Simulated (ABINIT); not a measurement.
TlBr (Pm-3m), treated twice.

```cif
data_structure
_symmetry_space_group_name_H-M 'P 1'
_symmetry_Int_Tables_number 1
_cell_length_a 3.9800
_cell_length_b 3.9800
_cell_length_c 3.9800
_cell_angle_alpha 90.000
_cell_angle_beta 90.000
_cell_angle_gamma 90.000
_cell_volume 63.04
loop_
_atom_site_label
_atom_site_type_symbol
_atom_site_fract_x
_atom_site_fract_y
_atom_site_fract_z
_atom_site_occupancy
Tl1 Tl 0.00000 0.00000 0.00000 1
Br2 Br 0.50000 0.50000 0.50000 1
```

The cell and positions come from the Crystallography Open Database and are kept as given unless a step says otherwise. Spin-orbit coupling is left out unless a run names it.

The first (ABINIT, G0W0 on PBE, norm-conserving files, 4×4×4 mesh, 390 bands, screening to 266.7 eV, Godby-Needs plasmon pole) moved the gap on the mesh from 1.86 eV to 2.92 eV.

Question: What gap does the second give (ABINIT, G0W0 on PBE, norm-conserving files, 4×4×4 mesh, 390 bands, screening to 266.7 eV, von der Linden-Horsch plasmon pole)?

2.96 eV, that is +0.03 eV from the first. These two treatments agree here; that need not hold for other pole counts or grids.

In the G0W0 run levels were corrected at 2 k points alone, so a gap called «on the mesh» is the least over those, and an edge elsewhere would be missed.

The 4×4×4 mesh is coarse for this cell, which bears on the long-range parts of exchange and screening.

Measured cost of this study's runs, whether or not they are used above (ABINIT, PBE, TlBr, 2 atoms, k-mesh 4×4×4, cutoff 27 Ha), all on 8 MPI ranks of AMD EPYC 7R43 (Zen 3), shared host:

| run | bands | screening cutoff | frequencies | runs | wall time |
| --- | --- | --- | --- | --- | --- |
| states at fixed density | 398 | – | – | 1 | 44 s |
| screening | 390 | 9.8 Ha | plasmon pole | 1 | 3.1 min |
| G0W0 self-energy | 390 | 9.8 Ha | plasmon pole | 2 | 94 s to 3.3 min each |

Each time is that of one step. Some steps read the files of earlier runs, which need not all be listed here.

[Paths, hosts, dates, memory and timing lines, banners, echoed tables and standing remarks are left out of the program output.]

[Logs are printed without paths, hosts, clocks, repeated set-up lines and the standing remarks that a program may print on its own settings, such as how far it seeks lower states.]

[Runs of the session that timed out or met a known fault of the program may be left out.]

[Hosts, paths, dates, database ids (printed as entryN), source tags and the programs' standing remarks are cut or masked in the printed files.]

[G0W0 gaps are taken among the corrected bands and points alone; a level outside them can change the order at an edge.]

[Where the unnamed code stands beside ABINIT at settings called matched, ABINIT's density can come from a denser mesh and the files from another edition; pairs whose starting gaps differed by over 0.03 eV were left out, so agreement reads better than it is.]
